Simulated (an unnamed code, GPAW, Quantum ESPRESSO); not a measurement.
# Angle-resolved view of monolayer H-WS2, part 8 of 9

How far below the vacuum do the levels of monolayer H-WS2 lie, and where along the normal do they sit?

What experiments report for this system:
- Spin–orbit splitting, valence band splitting at K: 0.42 eV (k-resolved PEEM (microARPES), EDC fits; transferred single layer on hBN flake, annealed in UHV). “Imaging microscopic electronic contrasts at the interface of single-layer WS2 with oxide and boron nitride substrates”, 2019, arxiv:1903.10400.
- Band energy, valence band maximum at K above the local valence band maximum at Gamma: 0.2 eV (k-resolved PEEM (microARPES), EDC fits; transferred single layer; same offset found on SiO2, TiO2 and hBN; one value quoted for all three substrates (hBN, SiO2, TiO2); bands strongly broadened on the oxides). “Imaging microscopic electronic contrasts at the interface of single-layer WS2 with oxide and boron nitride substrates”, 2019, arxiv:1903.10400.
- Band energy, valence band top at K above that at Gamma, twist angle 16 deg: 0.25 eV (nano-ARPES; CVD monolayer flake 3 transferred onto epitaxial graphene; 70 K; Strained flake on graphene; this energy difference is strain sensitive and was used to determine the strain from DFT). “Strain and Spin-Orbit Coupling Engineering in Twisted WS2/Graphene Heterobilayer”, 2021, pmc:8625993.

unnamed code, Quantum ESPRESSO 7.5 and GPAW 26.7.0; DFT, PBEsol, plane-wave PAW, default files, scalar-relativistic (the session's first sound run).

So far, gap on the k-mesh (eV): step 3 (relaxation, PBEsol) 1.71; step 4 (layer-resolved bands, DOS and potential, PBEsol) 1.71; step 5 (with spin–orbit coupling, PBEsol spin-orbit) 1.51; step 6 (Quantum ESPRESSO: self-consistent run) 1.72; step 10 (the same cell in GPAW, PBEsol, GPAW) 1.71.

## Step 11: GPAW with atomic orbitals

This step: DFT, PBEsol, PAW datasets of GPAW, numerical atomic orbitals (LCAO), scalar-relativistic (GPAW 26.7.0).

An atomic-orbital basis pays off in large cells; this run shows what it costs in accuracy.

File run.py:

```python
import json
import numpy as np
from ase import Atoms
from ase.parallel import paropen
from gpaw import GPAW, PW, FermiDirac, Mixer, MixerDif, setup_paths

setup_paths.insert(0, '.')
atoms = Atoms(['S', 'W', 'S'],
              cell=[[3.182954, 0.0, 0.0], [-1.591477, 2.756519, 0.0], [0.0, 0.0, 18.119147]],
              scaled_positions=[[0.333333, 0.666667, 0.585593], [-0.0, 0.0, 0.499995], [0.333333, 0.666667, 0.414398]],
              pbc=(True, True, True))
params = dict(mode='lcao',
              xc='PBEsol',
              kpts={'size': (12, 12, 1), 'gamma': True},
              occupations=FermiDirac(0.02),
              nbands=-8,
              maxiter=200,
              txt='gs.txt',
              basis='dzp',
              h=0.2,
              mixer=Mixer(0.05, 8, 80))
atoms.calc = calc = GPAW(**params)
atoms.get_potential_energy()
ef = calc.get_fermi_level()
nk, ns = len(calc.get_ibz_k_points()), calc.get_number_of_spins()
out = dict(free=atoms.get_potential_energy(force_consistent=True), ef=ef, nel=calc.get_number_of_electrons(), cell=atoms.cell[:], frac=atoms.get_scaled_positions(wrap=False),
           eig=[[calc.get_eigenvalues(k, s) for k in range(nk)] for s in range(ns)], forces=atoms.get_forces(apply_constraint=False))
out['v'] = calc.get_electrostatic_potential().mean(axis=(0, 1))
out['site_potential'] = calc.get_atomic_electrostatic_potentials()
dos = calc.dos(shift_fermi_level=False)
e = ef + np.arange(-30, 12, 0.05)
out['e'], out['dos'] = e - ef, dos.raw_dos(e, width=0.12)
kpts = [[0.333333, 0.333333, 0.0], [0.316667, 0.316667, 0.0], [0.3, 0.3, 0.0], [0.283333, 0.283333, 0.0], ..., [0.35, 0.3, 0.0]]  # list cut here
bands = calc.fixed_density(kpts=kpts, symmetry='off', txt='bands.txt')
out['band_e'] = [[bands.get_eigenvalues(k, s) for k in range(len(kpts))] for s in range(ns)]
bands.write('bands.gpw', mode='all')
with paropen('out.json', 'w') as f:
    json.dump(out, f, default=lambda a: a.tolist())
```

Launch:

```console
$ gpaw-setup -f PBEsol S > setup.log
$ gpaw-setup -f PBEsol W > setup.log
$ OMP_NUM_THREADS=1 mpirun -n 4 gpaw python run.py > run.log
```

Numbers of over 12 decimals in the logs are rounded to 6 here.

The log of the run:

```text
__  _  _
 | _ |_)|_||  |
 |__||  | ||/\| - 26.7.0

units:  Angstrom and eV
cores:  4
OpenMP: True

Versions:

Paths:

Git-hashes:

OMP_NUM_THREADS: 1

Environment variables:
  GPAW_CPUPY:          False
  GPAW_DEBUG:          False
  GPAW_MPI_BACKEND:    cgpaw
  GPAW_MPI_OPTIONS:    None
  GPAW_NO_C_EXTENSION: False
  GPAW_NO_GPU_MPI:     False
  GPAW_TRACE:          False
  GPAW_USE_GPUS:       False

Input parameters:
  mode=LCAO(),
  basis={'default': 'dzp'},
  h=0.2,
  kpts=MonkhorstPack(size=(12, 12, 1), gamma=True),
  maxiter=200,
  mixer=Pulay(name='pulay', nmaxold=8, beta=0.05, weight=80, sigma=0.015, g_ss=None),
  nbands=-8,
  occupations=Occupations(name='fermi-dirac', width=0.02, fixmagmom=False),
  xc=XC(name='PBEsol')

         S

       W
         S

Atoms  # Å, Bohr magnetons
|   | symbol |         x |        y |         z |    initial magnetic moments |
|---|--------|-----------|----------|-----------|-----------------------------|
| 0 |      S | -0.000002 | 1.837680 | 10.610446 | ( 0.0000,  0.0000,  0.0000) |
| 1 |      W |  0.000000 | 0.000000 |  9.059483 | ( 0.0000,  0.0000,  0.0000) |
| 2 |      S | -0.000002 | 1.837680 |  7.508538 | ( 0.0000,  0.0000,  0.0000) |

Unit cell  # Å
| periodic |         x |        y |         z |   lengths |     angles |
|----------|-----------|----------|-----------|-----------|------------|
|      yes |  3.182954 | 0.000000 |  0.000000 |  3.182954 |  90.000000 |
|      yes | -1.591477 | 2.756519 |  0.000000 |  3.182954 |  90.000000 |
|      yes |  0.000000 | 0.000000 | 18.119147 | 18.119147 | 120.000000 |

Number of symmetries: 1
Symmetry operations  # r_c * U_cc + t_c -> r_c
|   | kind |            matrix            |
|---|------|------------------------------|
| 0 |  E   |  1, 0, 0,  0, 1, 0,  0, 0, 1 |

BZ-sampling:
  Number of BZ points: 144
  Number of IBZ points: 74

  Monkhorst-Pack size: [12, 12, 1]
  Monkhorst-Pack shift: [0.041667, 0.041667, 0.0]

K-points  # in reciprocal-cell coordinates
|     |                                coordinates |     weight |
|-----|--------------------------------------------|------------|
|   0 | ( -0.00000000,  -0.00000000,   0.00000000) | 0.00694444 |
|   1 | ( -0.00000000,   0.08333333,   0.00000000) | 0.01388889 |
|   2 | ( -0.00000000,   0.16666667,   0.00000000) | 0.01388889 |
|   3 | ( -0.00000000,   0.25000000,   0.00000000) | 0.01388889 |
|   4 | ( -0.00000000,   0.33333333,   0.00000000) | 0.01388889 |
|   5 | ( -0.00000000,   0.41666667,   0.00000000) | 0.01388889 |
|   6 | ( -0.00000000,   0.50000000,   0.00000000) | 0.00694444 |
|   7 | (  0.08333333,  -0.41666667,   0.00000000) | 0.01388889 |
|   8 | (  0.08333333,  -0.33333333,   0.00000000) | 0.01388889 |
|   9 | (  0.08333333,  -0.25000000,   0.00000000) | 0.01388889 |
| ... |                                            |            |
|  73 | (  0.50000000,   0.50000000,   0.00000000) | 0.00694444 |

basis functions: 55
Spin-components: 1 (collinear spins)
Bands:           21
Projectors:      16
Spin-degeneracy: 2
Datatype:        <class 'complex'>

  Storage: CPU
  Wave functions: 1_367_520 bytes (341_880 per core)

Parallelization:
  kpt:    4
  domain: 1
  band:   1

Density:
  Valence electrons: 26.0
  Components: 1
  Grid points: [12 12 92]
  Charge: 0.0  # |e|

Potential:
  Grid points: [12 12 92]

species:
  S:
    name:    Sulfur
    Z:       16.0
    valence: 6
    core:    10
    charge:  0.0  # [|e|]
    compensation charges:
      type: gauss
      rc: 0.24  # [Å]
      lmax: 2
    cutoffs:
      filter: 1.77  # [Å]
      core: 1.66  # [Å]
    projectors
    | kind |    occ | energy [eV] | rcut [Å] |
    |------|--------|-------------|----------|
    |   3s |  2.000 |     -17.192 |    0.974 |
    |   3p |  4.000 |      -6.978 |    0.979 |
    |    s |        |      10.020 |    0.974 |
    |    p |        |      20.234 |    0.979 |
    |    d |        |       0.000 |    0.900 |

    LCAO basis set for S:
      Name: dzp
      File: S.dzp.basis.gz
      Number of radial functions: 5
      Number of spherical harmonics: 13
        l=0, rc=5.5156 Bohr: 3s-sz confined orbital
        l=1, rc=6.9375 Bohr: 3p-sz confined orbital
        l=0, rc=3.0469 Bohr: 3s-dz split-valence wave
        l=1, rc=3.9375 Bohr: 3p-dz split-valence wave
        l=2, rc=6.9375 Bohr: d-type Gaussian polarization
      Number of RI-basis functions 0

  W:
    name:    Tungsten
    Z:       74.0
    valence: 14
    core:    60
    charge:  0.0  # [|e|]
    compensation charges:
      type: gauss
      rc: 0.40  # [Å]
      lmax: 2
    cutoffs:
      filter: 2.36  # [Å]
      core: 3.02  # [Å]
    projectors
    | kind |    occ | energy [eV] | rcut [Å] |
    |------|--------|-------------|----------|
    |   5s |  2.000 |     -78.864 |    1.344 |
    |   6s |  2.000 |      -5.730 |    1.344 |
    |   5p |  6.000 |     -43.252 |    1.355 |
    |   6p |  0.000 |      -1.338 |    1.355 |
    |   5d |  4.000 |      -4.526 |    1.228 |
    |    d |        |      22.686 |    1.228 |

    LCAO basis set for W:
      Name: dzp
      File: W.dzp.basis.gz
      Number of radial functions: 11
      Number of spherical harmonics: 29
        l=0, rc=3.3438 Bohr: 5s-sz confined orbital
        l=0, rc=8.9844 Bohr: 6s-sz confined orbital
        l=1, rc=4.0156 Bohr: 5p-sz confined orbital
        l=1, rc=12.9219 Bohr: 6p-sz confined orbital
        l=2, rc=7.1562 Bohr: 5d-sz confined orbital
        l=0, rc=2.1562 Bohr: 5s-dz split-valence wave
        l=0, rc=5.3906 Bohr: 6s-dz split-valence wave
        l=1, rc=2.5625 Bohr: 5p-dz split-valence wave
        l=1, rc=7.9844 Bohr: 6p-dz split-valence wave
        l=2, rc=4.1719 Bohr: 5d-dz split-valence wave
        l=1, rc=8.9844 Bohr: p-type Gaussian polarization
      Number of RI-basis functions 0

Reference energy: -460323.169833  # eV

eigensolver:
  <gpaw.new.lcao.eigensolver.LCAOEigensolver object at 0xadbc61a5310>
density mixing:
  Pulay-Mixer
  Linear mixing parameters: 0.05
  Old densities: 8
  Fourier metric: weight=80, sigma=0.015

occupation numbers:
  Fermi-Dirac:
    width: 0.0200  # eV

FastPoissonSolver using
    Stencil: 8*3+1=25 point O(h^6) finite-difference Laplacian
    FFT axes: [np.int64(0), np.int64(1), np.int64(2)]
    FST axes: []

xc functional:
  name: PBEsol with 2 nearest neighbor stencil
interpolation: tri-quintic # 5. degree polynomial

         S

       W
         S

Atoms  # Å, Bohr magnetons
|   | symbol |         x |        y |         z |    initial magnetic moments |
|---|--------|-----------|----------|-----------|-----------------------------|
| 0 |      S | -0.000002 | 1.837680 | 10.610446 | ( 0.0000,  0.0000,  0.0000) |
| 1 |      W |  0.000000 | 0.000000 |  9.059483 | ( 0.0000,  0.0000,  0.0000) |
| 2 |      S | -0.000002 | 1.837680 |  7.508538 | ( 0.0000,  0.0000,  0.0000) |

Unit cell  # Å
| periodic |         x |        y |         z |   lengths |     angles |
|----------|-----------|----------|-----------|-----------|------------|
|      yes |  3.182954 | 0.000000 |  0.000000 |  3.182954 |  90.000000 |
|      yes | -1.591477 | 2.756519 |  0.000000 |  3.182954 |  90.000000 |
|      yes |  0.000000 | 0.000000 | 18.119147 | 18.119147 | 120.000000 |

Number of symmetries: 1
Symmetry operations  # r_c * U_cc + t_c -> r_c
|   | kind |            matrix            |
|---|------|------------------------------|
| 0 |  E   |  1, 0, 0,  0, 1, 0,  0, 0, 1 |

BZ-sampling:
  Number of BZ points: 144
  Number of IBZ points: 74

  Monkhorst-Pack size: [12, 12, 1]
  Monkhorst-Pack shift: [0.041667, 0.041667, 0.0]

K-points  # in reciprocal-cell coordinates
|     |                                coordinates |     weight |
|-----|--------------------------------------------|------------|
|   0 | ( -0.00000000,  -0.00000000,   0.00000000) | 0.00694444 |
|   1 | ( -0.00000000,   0.08333333,   0.00000000) | 0.01388889 |
|   2 | ( -0.00000000,   0.16666667,   0.00000000) | 0.01388889 |
|   3 | ( -0.00000000,   0.25000000,   0.00000000) | 0.01388889 |
|   4 | ( -0.00000000,   0.33333333,   0.00000000) | 0.01388889 |
|   5 | ( -0.00000000,   0.41666667,   0.00000000) | 0.01388889 |
|   6 | ( -0.00000000,   0.50000000,   0.00000000) | 0.00694444 |
|   7 | (  0.08333333,  -0.41666667,   0.00000000) | 0.01388889 |
|   8 | (  0.08333333,  -0.33333333,   0.00000000) | 0.01388889 |
|   9 | (  0.08333333,  -0.25000000,   0.00000000) | 0.01388889 |
| ... |                                            |            |
|  73 | (  0.50000000,   0.50000000,   0.00000000) | 0.00694444 |

basis functions: 55
Spin-components: 1 (collinear spins)
Bands:           21
Projectors:      16
Spin-degeneracy: 2
Datatype:        <class 'complex'>

  Storage: CPU
  Wave functions: 1_367_520 bytes (341_880 per core)

Parallelization:
  kpt:    4
  domain: 1
  band:   1

Density:
  Valence electrons: 26.0
  Components: 1
  Grid points: [12 12 92]
  Charge: 0.0  # |e|

Potential:
  Grid points: [12 12 92]

species:
  S:
    name:    Sulfur
    Z:       16.0
    valence: 6
    core:    10
    charge:  0.0  # [|e|]
    compensation charges:
      type: gauss
      rc: 0.24  # [Å]
      lmax: 2
    cutoffs:
      filter: 1.77  # [Å]
      core: 1.66  # [Å]
    projectors
    | kind |    occ | energy [eV] | rcut [Å] |
    |------|--------|-------------|----------|
    |   3s |  2.000 |     -17.192 |    0.974 |
    |   3p |  4.000 |      -6.978 |    0.979 |
    |    s |        |      10.020 |    0.974 |
    |    p |        |      20.234 |    0.979 |
    |    d |        |       0.000 |    0.900 |

    LCAO basis set for S:
      Name: dzp
      File: S.dzp.basis.gz
      Number of radial functions: 5
      Number of spherical harmonics: 13
        l=0, rc=5.5156 Bohr: 3s-sz confined orbital
        l=1, rc=6.9375 Bohr: 3p-sz confined orbital
        l=0, rc=3.0469 Bohr: 3s-dz split-valence wave
        l=1, rc=3.9375 Bohr: 3p-dz split-valence wave
        l=2, rc=6.9375 Bohr: d-type Gaussian polarization
      Number of RI-basis functions 0

  W:
    name:    Tungsten
    Z:       74.0
    valence: 14
    core:    60
    charge:  0.0  # [|e|]
    compensation charges:
      type: gauss
      rc: 0.40  # [Å]
      lmax: 2
    cutoffs:
      filter: 2.36  # [Å]
      core: 3.02  # [Å]
    projectors
    | kind |    occ | energy [eV] | rcut [Å] |
    |------|--------|-------------|----------|
    |   5s |  2.000 |     -78.864 |    1.344 |
    |   6s |  2.000 |      -5.730 |    1.344 |
    |   5p |  6.000 |     -43.252 |    1.355 |
    |   6p |  0.000 |      -1.338 |    1.355 |
    |   5d |  4.000 |      -4.526 |    1.228 |
    |    d |        |      22.686 |    1.228 |

    LCAO basis set for W:
      Name: dzp
      File: W.dzp.basis.gz
      Number of radial functions: 11
      Number of spherical harmonics: 29
        l=0, rc=3.3438 Bohr: 5s-sz confined orbital
        l=0, rc=8.9844 Bohr: 6s-sz confined orbital
        l=1, rc=4.0156 Bohr: 5p-sz confined orbital
        l=1, rc=12.9219 Bohr: 6p-sz confined orbital
        l=2, rc=7.1562 Bohr: 5d-sz confined orbital
        l=0, rc=2.1562 Bohr: 5s-dz split-valence wave
        l=0, rc=5.3906 Bohr: 6s-dz split-valence wave
        l=1, rc=2.5625 Bohr: 5p-dz split-valence wave
        l=1, rc=7.9844 Bohr: 6p-dz split-valence wave
        l=2, rc=4.1719 Bohr: 5d-dz split-valence wave
        l=1, rc=8.9844 Bohr: p-type Gaussian polarization
      Number of RI-basis functions 0

Reference energy: -460323.169833  # eV

eigensolver:
  <gpaw.new.lcao.eigensolver.LCAOEigensolver object at 0xadbc605fd40>
density mixing:
  Pulay-Mixer
  Linear mixing parameters: 0.05
  Old densities: 8
  Fourier metric: weight=80, sigma=0.015

occupation numbers:
  Fermi-Dirac:
    width: 0.0200  # eV

FastPoissonSolver using
    Stencil: 8*3+1=25 point O(h^6) finite-difference Laplacian
    FFT axes: [np.int64(0), np.int64(1), np.int64(2)]
    FST axes: []

xc functional:
  name: PBEsol with 2 nearest neighbor stencil
interpolation: tri-quintic # 5. degree polynomial

convergence criteria:
- Maximum [total energy] change in last 3 cyles: 0.0005 eV / valence electron
- Maximum integral of absolute [dens]ity change: 0.0001 electrons / valence electron
- Maximum integral of absolute [eigenst]ate change: 4e-08 eV^2 / valence electron
maximum number of iterations: 200

SCF iterations
|iter     |      energy | eigst |  dens |
|---------|-------------|-------|-------|
|iter:   1|  -22.750563 |      c|       |
|iter:   2|  -22.722263 |      c| -1.28 |
|iter:   3|  -22.620564 |      c| -1.31 |
|iter:   4|  -22.598322 |      c| -1.55 |
|iter:   5|  -22.695756 |      c| -1.93 |
|iter:   6|  -22.596083 |      c| -1.62 |
|iter:   7|  -22.597069 |      c| -2.60 |
|iter:   8|  -22.595154c|      c| -2.47 |
|iter:   9|  -22.595154c|      c| -3.49 |
|iter:  10|  -22.595144c|      c| -3.58 |
|iter:  11|  -22.595144c|      c| -4.44c|

Converged in 11 steps
Energy contributions relative to reference atoms: (reference = -460323.169833)

Energy contributions:
  Kinetic:          25.958701
  Coulomb:         -26.976540
  Zero:              0.403299
  External:          0.000000
  Xc:              -21.980604
  Entropy:           0.000000
  Spinorbit:         0.000000
  ----------------------------
  Free energy:     -22.595144
  Extrapolated:    -22.595144

dipole moment: (-9.556550, -8.163670, -0.000006)  # |e|*Ang

Fermi level: -0.215
Eigenvalues  # (at kpt = [-0.000, -0.000, 0.000])
| band index |      eig [eV] | occ [0-2] |
|------------|---------------|-----------|
|          0 |       -74.876 |     2.000 |
|        ... |               |           |
|          5 |       -14.255 |     2.000 |
|          6 |        -7.548 |     2.000 |
|          7 |        -4.159 |     2.000 |
|          8 |        -4.159 |     2.000 |
|          9 |        -3.124 |     2.000 |
|         10 |        -2.829 |     2.000 |
|         11 |        -2.828 |     2.000 |
|         12 |        -1.021 |     2.000 |
|         13 |         1.917 |     0.000 |
|         14 |         1.920 |     0.000 |
|         15 |         2.044 |     0.000 |
|         16 |         2.047 |     0.000 |
|         17 |         4.692 |     0.000 |
|         18 |         6.469 |     0.000 |
|         19 |         7.810 |     0.000 |
|         20 |         9.960 |     0.000 |

Gap: 1.688 eV
Transition (v -> c):
  (s=0, k=0, n=12, [-0.00, -0.00, 0.00]) -> (s=0, k=52, n=13, [0.33, 0.33, 0.00])
Direct/indirect transitions are different
Direct gap: 1.825 eV
Transition at: (s=0, k=52, n=12, [0.33, 0.33, 0.00])

Forces  # eV/Ang
|        x |        y |        z |
|----------|----------|----------|
| -0.00082 |  0.00047 |  0.33073 |  # S    0
|  0.00178 | -0.00103 |  0.00025 |  # W    1
| -0.00082 |  0.00047 | -0.32969 |  # S    2

```

This step gave:

| Item | Value |
| --- | --- |
| free energy | -22.60 eV |
| Fermi energy | -0.2149 eV |
| gap on the k-mesh | 1.688 eV |
| ionisation potential, upper face | 5.683 eV |
| upper vacuum level less the lowest empty level (Kohn–Sham affinity) | 3.995 eV |
| ionisation potential, lower face | 5.683 eV |

A(k,E), total over k along the path and E. Zero: valence-band maximum.

Ten even steps from '0' (0.0 eV⁻¹) to '9' (6.4 eV⁻¹), each cell a mean:
```
234321000221112210210012222222
000124444579998542112332210000
001220124310001244543211112100
121002220000000000000000000121
100000000000000000000000000001
000000000000000000000000000000
000000000000000000000000000000
200000000022222100000000000012
012000002200000120000000012210
000222220000000002200022210000
000012222222112222123432100000
001220000024642101354211321000
221001222222122233100011132222
000011003442223422200000002000
221210132123332120022211111322
223322220210000212100011111222
222222212000000021221111111221
210013220000000001234221111012
100210100000000000000122220001
344322222000000012210000012343
110000000221012210012100012211
000000000001210000000122210000
```
Columns: k along the path (Å⁻¹) from 0 to 3.11; rows upwards: E (eV) from -6.89 to 3.56.

Peaks of A(k,E) at the labelled points: for each region the eleven nearest the zero at most, each over 6 % of that point's highest, and the highest may be left out; weight and spread sum the levels within three half widths or 0.3 eV, so near peaks share levels. Peaks of the spectral function, the first 40 of 71 rows:

| point | weight on | E (eV) | A (1/eV) | weight near the peak | rms spread of levels (eV) |
| --- | --- | --- | --- | --- | --- |
| K | total | -6.01 | 4.074 | 1 | 0 |
| K | total | -5.55 | 4.155 | 1 | 0 |
| K | total | -4.69 | 4.107 | 1 | 0 |
| K | total | -4.05 | 4.1 | 1 | 0 |
| K | total | -3.37 | 4.036 | 1 | 0 |
| K | total | -2.41 | 4.029 | 1 | 0 |
| K | total | -0.13 | 3.996 | 1 | 0 |
| K | total | 1.69 | 4.003 | 1 | 0 |
| K | total | 3.41 | 4.062 | 1 | 0 |
| K | top | -6.01 | 1.061 | 0.259 | 0 |
| K | top | -5.55 | 1.304 | 0.316 | 0 |
| K | top | -4.69 | 1.171 | 0.285 | 0 |
| K | top | -4.05 | 1.197 | 0.29 | 0 |
| K | top | -3.37 | 1.612 | 0.402 | 0 |
| K | top | -2.41 | 1.291 | 0.32 | 0 |
| K | top | -0.13 | 0.538 | 0.134 | 0 |
| K | top | 1.69 | 0.23 | 0.056 | 0 |
| K | top | 3.41 | 1.234 | 0.307 | 0 |
| K | middle | -6.01 | 0.653 | 0.162 | 0 |
| K | middle | -5.55 | 0.329 | 0.075 | 0 |
| K | middle | -4.69 | 0.811 | 0.197 | 0 |
| K | middle | -4.05 | 1.226 | 0.305 | 0 |
| K | middle | -2.41 | 0.614 | 0.152 | 0 |
| K | middle | -0.13 | 2.45 | 0.615 | 0 |
| K | middle | 1.69 | 2.544 | 0.637 | 0 |
| K | middle | 3.41 | 1.01 | 0.243 | 0 |
| Γ | total | -6.53 | 3.957 | 1 | 0 |
| Γ | total | -3.13 | 7.994 | 2 | 0 |
| Γ | total | -2.09 | 4.561 | 3 | 0.139 |
| Γ | total | -1.81 | 8.239 | 3 | 0.139 |
| Γ | total | 0.01 | 3.998 | 1 | 0 |
| Γ | total | 2.95 | 10.35 | 4 | 0.064 |
| Γ | total | 3.05 | 10.35 | 4 | 0.064 |
| Γ | top | -6.53 | 0.972 | 0.246 | 0 |
| Γ | top | -3.13 | 1.139 | 0.283 | 0 |
| Γ | top | -2.09 | 1.428 | 0.788 | 0.146 |
| Γ | top | -1.81 | 1.923 | 0.788 | 0.146 |
| Γ | top | 0.01 | 0.98 | 0.245 | 0 |
| Γ | top | 2.97 | 3.204 | 1.279 | 0.063 |
| Γ | top | 3.05 | 3.398 | 1.279 | 0.063 |

(Continued in part 9 of 9.)

[Logs are printed without paths, hosts, clocks, repeated set-up lines and the standing remarks that a program may print on its own settings, such as how far it seeks lower states.]

[Hosts, paths, dates, database ids (printed as entryN), source tags and the programs' standing remarks are cut or masked in the printed files.]

[Maps of the electrostatic potential energy from the unnamed code leave out the sawtooth potential of an applied field or a dipole correction, so their vacuum need not be flat; work functions include it.]
